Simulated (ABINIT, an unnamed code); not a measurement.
# Quasiparticle gap of Ca3BiN (Pm-3m) in ABINIT, part 3 of 3

How does a plane-wave GW calculation on Ca3BiN (Pm-3m) run from the first input to the gap?

ABINIT 10.8.3; LDA and many-body steps on it, plane waves. Known limits of the many-body steps: not at the basis limit; exchange with frozen shells missing; screening runs away on this mesh; no spin-orbit coupling; coarse k mesh.

So far. Step 4 (Empty states on the mesh, 2×2×2 mesh, 234 bands): On this mesh the gap is 0.337 eV. Step 5 (Screening, 2×2×2 mesh, 214 bands, screening to 176.9 eV): Local fields lower ε∞ by 15 %. The value itself is an artefact of the mesh, where one narrow direct gap carries too much weight.

## (6) Self-energy, 2×2×2 mesh, 214 bands, screening to 176.9 eV

The self-energy is evaluated for the states that the input lists, and the levels follow from it, in one-shot runs by the linearised quasiparticle equation.

This step: G0W0 on LDA, plane waves, norm-conserving pseudopotentials.

Input file run.abi:

```
acell 3*1.0 Angstrom
rprim 
  4.888400000000 0.000000000000 0.000000000000
  0.000000000000 4.888400000000 0.000000000000
  0.000000000000 0.000000000000 4.888400000000
ntypat 3
znucl 20 83 7
natom 5
typat 1 1 1 2 3
xred 
  0.000000000000 0.500000000000 0.500000000000
  0.500000000000 0.000000000000 0.500000000000
  0.500000000000 0.500000000000 0.000000000000
  0.000000000000 0.000000000000 0.000000000000
  0.500000000000 0.500000000000 0.500000000000
pp_dirpath "pseudos"
pseudos "Ca.upf, Bi.upf, N.upf"
ecut 36
ngkpt 2 2 2
nshiftk 1
shiftk 0 0 0
kptopt 1
chksymbreak 0
istwfk *1
occopt 1
irdwfk 1
optdriver 4
nband 214
gwcalctyp 0
ecutsigx 36
symsigma 1
nkptgw 1
kptgw 
  0.0000000000 0.0000000000 0.0000000000
bdgw 
  23 27
ecuteps 6.5
irdscr 1
ppmodel 1
indata_prefix "in"
outdata_prefix "out"
tmpdata_prefix "tmp"
```

The run is started by

```sh
> OMP_NUM_THREADS=1 mpirun -n 4 abinit run.abi > log
```

Numbers of over 12 decimals in the logs are rounded to 6 here.

The program printed:

```text
.Version 10.8.3 of ABINIT. v10.8.2 released Aug 2026.

 Symmetries : space group Pm -3 m (#221); Bravais cP (primitive cubic)
[... echo of the input left out ...]
== DATASET  1 ==================================================================
-   mpi_nproc: 4, omp_nthreads: 1 (-1 if OMP is not activated)

--- !DatasetInfo
iteration_state: {dtset: 1, }
dimensions: {natom: 5, nkpt: 4, mband: 214, nsppol: 1, nspinor: 1, nspden: 1, mpw: 8217, }
cutoff_energies: {ecut:  36.0, pawecutdg:  -1.0, }
electrons: {nelect:   5.00000000E+01, charge:   0.00000000E+00, occopt:   1.00000000E+00, tsmear:   1.00000000E-02, }

 SIGMA: Calculation of the GW corrections

 Based on a program developped by R.W. Godby, V. Olevano, G. Onida, and L. Reining.
 Incorporated in ABINIT by V. Olevano, G.-M. Rignanese, and M. Torrent.
.Using double precision arithmetic ; gwpc =  8

[... cell and pseudopotentials left out ...]
--------------------------------------------------------------------------------

 ==== K-mesh for the wavefunctions ====
 Number of points in the irreducible wedge :     4
[... list of points left out ...]
 Together with 48 symmetry operations and time-reversal symmetry
 yields     8 points in the full Brillouin Zone.

 ==== Q-mesh for screening function ====
 Number of points in the irreducible wedge :     4
[... list of points left out ...]
 Together with 48 symmetry operations and time-reversal symmetry
 yields     8 points in the full Brillouin Zone.

 vcoul_init : cutoff-mode = AUXILIARY_FUNCTION
 q-points for optical limit:   1
     1)      0.000010    0.000020    0.000030
 setmesh: FFT mesh size selected  =    50x   50x   50
          total number of points  =       125000

 Number of electrons calculated from density =   50.0000; Expected =   50.0000
 average of density, n =  0.063427
 r_s =    1.5555
 omega_plasma =   24.2936 [eV]

 === KS Band Gaps ===
  >>>> For spin  1
   Minimum direct gap =   0.3368 [eV], located at k-point      :   0.0000  0.0000  0.0000
   Fundamental gap    =   0.3368 [eV], Top of valence bands at :   0.0000  0.0000  0.0000
                                       Bottom of conduction at :   0.0000  0.0000  0.0000
 SIGMA fundamental parameters:
 PLASMON POLE MODEL  1
 number of plane-waves for SigmaX                 8217
 number of plane-waves for SigmaC and W            619
 number of plane-waves for wavefunctions          8217
 number of bands                                   214
 number of independent spin polarizations            1
 number of spinorial components                      1
 number of k-points in IBZ                           4
 number of q-points in IBZ                           4
 number of symmetry operations                      48
 number of k-points in BZ                            8
 number of q-points in BZ                            8
 number of frequencies for dSigma/dE                 9
 frequency step for dSigma/dE [eV]                0.25
 number of omega for Sigma on real axis              0
 max omega for Sigma on real axis  [eV]           0.00
 zcut for avoiding poles [eV]                     0.10

 EPSILON^-1 parameters (SCR file):
 dimension of the eps^-1 matrix on file            619
 dimension of the eps^-1 matrix used               619
 number of plane-waves for wavefunctions          8217
 number of bands                                   214
 number of q-points in IBZ                           4
 number of frequencies                               2
 number of real frequencies                          1
 number of imag frequencies                          1

 matrix elements of self-energy operator (all in [eV])

 Perturbative Calculation

--- !SelfEnergy_ee
iteration_state: {dtset: 1, }
kpoint     : [   0.000,    0.000,    0.000, ]
spin       : 1
KS_gap     :    0.337
QP_gap     :    1.232
Delta_QP_KS:    0.895
data: !SigmaeeData |
     Band     E0 <VxcDFT>   SigX SigC(E0)      Z dSigC/dE  Sig(E)    E-E0       E
       23   6.020 -13.609 -16.157   2.310   0.773  -0.293 -13.794  -0.184   5.836
       24   6.020 -13.609 -16.157   2.310   0.773  -0.293 -13.794  -0.184   5.836
       25   6.020 -13.609 -16.157   2.310   0.773  -0.293 -13.794  -0.184   5.836
       26   6.357 -10.000  -4.814  -4.298   0.800  -0.249  -9.289   0.710   7.067
       27   6.357 -10.000  -4.814  -4.298   0.800  -0.249  -9.289   0.710   7.067

== END DATASET(S) ==============================================================
================================================================================

 -outvars: echo values of variables after computation  --------
           etotal      0.0000000000E+00
            nband         214
             nkpt           4
          spgroup         221
 [... the other variables as echoed above ...]

 Calculation completed.
```

This step gave:

```
G0W0 gap on the points computed              : 1.231 eV
starting gap on the mesh                     : 0.3369 eV
k of the valence top                         : 0, 0, 0
k of the conduction bottom                   : 0, 0, 0
Z at the valence top                         : 0.773
Z at the conduction bottom                   : 0.8
least direct G0W0 gap on the computed points : 1.231 eV
```

The gap on the mesh goes from 0.34 eV to 1.23 eV, a correction of +0.89 eV.

Limits: finite bands, cutoff and mesh; model gap, bands may invert with spin-orbit coupling; exchange with frozen shells missing; no spin-orbit coupling; coarse k mesh. v1 is the top filled band, c1 the lowest empty one. Levels before and after the correction, in eV, zero at the valence-band top of each column:

```
           conduction bottom  valence top
Kohn-Sham               0.34         0.00
     G0W0               1.23         0.00
```

```
             level  energy (eV)
Kohn-Sham  Γ v3-v1        0.000
Kohn-Sham  Γ c1-c2        0.337
     G0W0  Γ v3-v1        0.000
     G0W0  Γ c1-c2        1.231
```

## (8) Outcome

```json
{
  "LDA gap": "0.34 eV, direct",
  "G0W0 gap on the mesh": "1.23 eV",
  "GW settings": "2×2×2 mesh, 214 bands, screening to 176.9 eV, Godby-Needs plasmon pole",
  "known limits": "not at the basis limit; exchange with frozen shells missing; screening runs away on this mesh; no spin-orbit coupling; coarse k mesh"
}
```

What this shows: G0W0 moves the gap on the mesh from 0.34 eV to 1.23 eV (+0.89 eV), with Z of 0.77 and 0.80 at the edges. Local fields lower the RPA ε∞ on this mesh from 366.90 to 310.36; a Γ-centred mesh this coarse tends to raise both, most where the direct gap is narrow, while a short band sum lowers them. Only 1 of the mesh's irreducible points was corrected, so a valley elsewhere could overtake. Bands and cutoff are finite, so the gap is not at the basis limit. The miss can reach some tenths of an eV and take either sign; the mesh is an error of its own. In the G0W0 run levels were corrected at 1 k point alone, so a gap called «on the mesh» is the least over those, and an edge elsewhere would be missed. The 2×2×2 mesh is coarse for this cell, which bears on the long-range parts of exchange and screening. Where an edge is built on 6p states of lead, bismuth or thallium, scalar-relativistic gaps usually stand too wide, by a few tenths to over one eV. The norm-conserving file of at least one element keeps a d shell over frozen s and p shells of the same row. Exchange with those shells is missing from the self-energy, an error of 0.3 to 0.9 eV in cases checked, whose sign depends on which edge lies on those atoms. On this mesh the RPA ε∞ passes 90, more than nearly any semiconductor shows; a coarse mesh does this where one point with a narrow direct gap carries much weight. The screening is then too strong, and the G0W0 gap should not be taken as the material's. The many-body steps are scalar-relativistic: spin-orbit coupling is not in them.

[Paths, hosts, dates, memory and timing lines, banners, echoed tables and standing remarks are left out of the program output.]

[Logs are printed without paths, hosts, clocks, repeated set-up lines and the standing remarks that a program may print on its own settings, such as how far it seeks lower states.]

[Runs of the session that timed out or met a known fault of the program may be left out.]

[Hosts, paths, dates, database ids (printed as entryN), source tags and the programs' standing remarks are cut or masked in the printed files.]

[G0W0 gaps are taken among the corrected bands and points alone; a level outside them can change the order at an edge.]

[Where the unnamed code stands beside ABINIT at settings called matched, ABINIT's density can come from a denser mesh and the files from another edition; pairs whose starting gaps differed by over 0.03 eV were left out, so agreement reads better than it is.]
